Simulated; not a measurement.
# Collinear magnetic orders of V3Sb2, part 2 of 2

Wanted: the moments of V3Sb2 and the energy of each order that was tried.

Plane-wave spin-polarised DFT; first run at PBEsol; each input names its own settings.

So far. Step 2 (Run 1 (ferro ++++++)): The run ends non-magnetic by the rule used here (no moment over 0.15 μB; the largest is 0.000). Step 3 (Start 2: antiferro ++−+−−): The run ends non-magnetic by the rule used here (no moment over 0.15 μB; the largest is 0.000).

**5. Run 4 (antiferro q=(0,0,1/2) +−+−+−−+−++−)**

Level of this step: PBEsol; plane-wave spin-polarised DFT, collinear, default PAW files, self-consistent single point.

Wavevectors q are in fractions of the reciprocal vectors of the first cell as typed.

The cell is doubled to 20 atoms to hold this order.

Input file input.yaml:

```yaml
crystal:
  lattice:
    - [2.7525426209, 1.5891812232, 6.7757537157]
    - [-2.7525426209, 1.5891812232, 6.7757537157]
    - [0.0, -6.3567248926, 13.5515074314]
  atoms:
    - { symbol: V, position: [0.60283661, 0.127483, 0.301418305], spin: 1.5 }
    - { symbol: V, position: [0.60283661, 0.127483, 0.801418305], spin: -1.5 }
    - { symbol: V, position: [0.60283661, 0.60283661, 0.0637415], spin: 1.5 }
    - { symbol: V, position: [0.60283661, 0.60283661, 0.5637415], spin: -1.5 }
    - { symbol: V, position: [0.127483, 0.60283661, 0.301418305], spin: 1.5 }
    - { symbol: V, position: [0.127483, 0.60283661, 0.801418305], spin: -1.5 }
    - { symbol: V, position: [0.872517, 0.39716339, 0.198581695], spin: -1.5 }
    - { symbol: V, position: [0.872517, 0.39716339, 0.698581695], spin: 1.5 }
    - { symbol: V, position: [0.39716339, 0.872517, 0.198581695], spin: -1.5 }
    - { symbol: V, position: [0.39716339, 0.872517, 0.698581695], spin: 1.5 }
    - { symbol: V, position: [0.39716339, 0.39716339, 0.4362585], spin: 1.5 }
    - { symbol: V, position: [0.39716339, 0.39716339, 0.9362585], spin: -1.5 }
    - { symbol: Sb, position: [0.10974556, 0.10974556, 0.05487278] }
    - { symbol: Sb, position: [0.10974556, 0.10974556, 0.55487278] }
    - { symbol: Sb, position: [0.89025444, 0.89025444, 0.44512722] }
    - { symbol: Sb, position: [0.89025444, 0.89025444, 0.94512722] }
    - { symbol: Sb, position: [0.33111607, 0.33111607, 0.165558035] }
    - { symbol: Sb, position: [0.33111607, 0.33111607, 0.665558035] }
    - { symbol: Sb, position: [0.66888393, 0.66888393, 0.334441965] }
    - { symbol: Sb, position: [0.66888393, 0.66888393, 0.834441965] }
magnetization:
  spin_polarized: true
kpoints:
  mp_grid: { grid: [8, 8, 4] }
hamiltonian:
  xc: pbesol
scf:
  occupations: { method: fermi_dirac, width: 0.1 }
  lower_state_search: "off"
checkpoint:
  write: ground.run
  compress: false
  write_wavefunctions: false
  write_every: 100000
```

On the command line:

```console
$ dft run input.yaml --threads 4 --pin off --max-ram 16384MiB --backend cpu --events-out ev --progress --plain --runs-dir out
```

Numbers of over 12 decimals in the logs are rounded to 6 here.

Output:

```text
[...]
Free energy (F): -85891.969605 eV
[...]
Internal energy: -85891.408256 eV  (E = F + TS)
E sigma→0 (E₀):  -85891.688931 eV
Entropy (-TS):   -0.561349 eV (-28.067 meV/atom)
Fermi energy:    14.768029 eV
[...]
[key lines of the parts left out:]
SCF converged after 28 iterations
Magnetization: 0.0000 μB (138.0000 up, 138.0000 down)
```

Wall time 9.3 min (4 threads of Arm Neoverse V1, shared host); peak memory 5.1 GiB.

The run ends non-magnetic by the rule used here (no moment over 0.15 μB; the largest is 0.000).

**6. Run 5 (antiferro q=(0,1/2,1/2) +−+−+−+−−+−+)**

The density is converged from the given moments; the state reached depends on that start.

The cell is doubled to 20 atoms to hold this order.

This run holds the same structure in another cell (b 7.484 → 14.968 Å, c 14.968 → 13.919 Å, α 43.2 → 21.6°, β 43.2 → 38.3°).

Input file input.yaml:

```yaml
crystal:
  lattice:
    - [2.7525426209, 1.5891812232, 6.7757537157]
    - [-5.5050852418, 3.1783624464, 13.5515074314]
    - [-2.7525426209, -1.5891812231, 13.5515074314]
  atoms:
    - { symbol: V, position: [0.60283661, 0.762323195, 0.60283661], spin: 1.5 }
    - { symbol: V, position: [0.60283661, 0.262323195, 0.60283661], spin: -1.5 }
    - { symbol: V, position: [0.60283661, 0.237676805, 0.127483], spin: 1.5 }
    - { symbol: V, position: [0.60283661, 0.737676805, 0.127483], spin: -1.5 }
    - { symbol: V, position: [0.127483, 0.0, 0.60283661], spin: 1.5 }
    - { symbol: V, position: [0.127483, 0.5, 0.60283661], spin: -1.5 }
    - { symbol: V, position: [0.872517, 0.0, 0.39716339], spin: 1.5 }
    - { symbol: V, position: [0.872517, 0.5, 0.39716339], spin: -1.5 }
    - { symbol: V, position: [0.39716339, 0.237676805, 0.39716339], spin: -1.5 }
    - { symbol: V, position: [0.39716339, 0.737676805, 0.39716339], spin: 1.5 }
    - { symbol: V, position: [0.39716339, 0.762323195, 0.872517], spin: -1.5 }
    - { symbol: V, position: [0.39716339, 0.262323195, 0.872517], spin: 1.5 }
    - { symbol: Sb, position: [0.10974556, 0.0, 0.10974556] }
    - { symbol: Sb, position: [0.10974556, 0.5, 0.10974556] }
    - { symbol: Sb, position: [0.89025444, 0.0, 0.89025444] }
    - { symbol: Sb, position: [0.89025444, 0.5, 0.89025444] }
    - { symbol: Sb, position: [0.33111607, 0.0, 0.33111607] }
    - { symbol: Sb, position: [0.33111607, 0.5, 0.33111607] }
    - { symbol: Sb, position: [0.66888393, 0.0, 0.66888393] }
    - { symbol: Sb, position: [0.66888393, 0.5, 0.66888393] }
magnetization:
  spin_polarized: true
kpoints:
  mp_grid: { grid: [8, 4, 8] }
hamiltonian:
  xc: pbesol
scf:
  occupations: { method: fermi_dirac, width: 0.1 }
  lower_state_search: "off"
checkpoint:
  write: ground.run
  compress: false
  write_wavefunctions: false
  write_every: 100000
```

Output:

```text
[...]
Crystal: 20 atoms, lattice volume = 355.669 Å³
Basis set: ecut = 420 eV, 6951 PW (Γ), FFT grids on a1, a2−a3, −a1+a3
Bands: 177, of which v1, the nominal top of the filled ones, is band 138 counted from 1 (137 counted from 0)
Symmetry: 2 space group operations
[...]
k-points: 86 of 256 (time reversal used)
[...]
Free energy (F): -85891.969611 eV
[...]
Internal energy: -85891.408262 eV  (E = F + TS)
E sigma→0 (E₀):  -85891.688937 eV
Entropy (-TS):   -0.561349 eV (-28.067 meV/atom)
Fermi energy:    14.768029 eV
[...]
[key lines of the parts left out:]
SCF converged after 28 iterations
Magnetization: 0.0000 μB (138.0000 up, 138.0000 down)
```

Run time: 10 min. Hardware: 4 threads; peak memory 5.5 GiB.

The run ends non-magnetic by the rule used here (no moment over 0.15 μB; the largest is 0.000).

**7. What came out**

```yaml
lowest_state_found: non-magnetic
starts_that_kept_a_moment: 0 of 4
```

In words: None of the 4 starts keeps a moment, so these runs find no magnetism at this level; orders in larger cells may still exist. The runs' energies spread over 0.0010 meV an atom. Not in the ranking, since the run did not finish: «antiferro ++−−+−».

**Limits.** Only free energies at a smearing of 0.1 eV are compared; with states at the Fermi level the differences shift at zero width. Only the starts of this study were tried; further patterns, canted and longer-period orders are not in the ranking. The cell is a computed entry of a database, at its computed volume; whether it is the phase that this substance takes at low temperature was not checked, so the results belong to this structure alone. The program's own search for lower states was off in the run that this rests on.

[Logs and program files are shortened in this print: banners, set-up blocks, solver, clock and traceback lines can be left out without a mark of their own.]

[Logs are printed without paths, hosts, clocks, repeated set-up lines and the standing remarks that a program may print on its own settings, such as how far it seeks lower states.]

[Hosts, paths, dates, database ids (printed as entryN), source tags and the programs' standing remarks are cut or masked in the printed files.]

[Where a cell is said to come from a database of computed structures, the database is the Materials Project.]
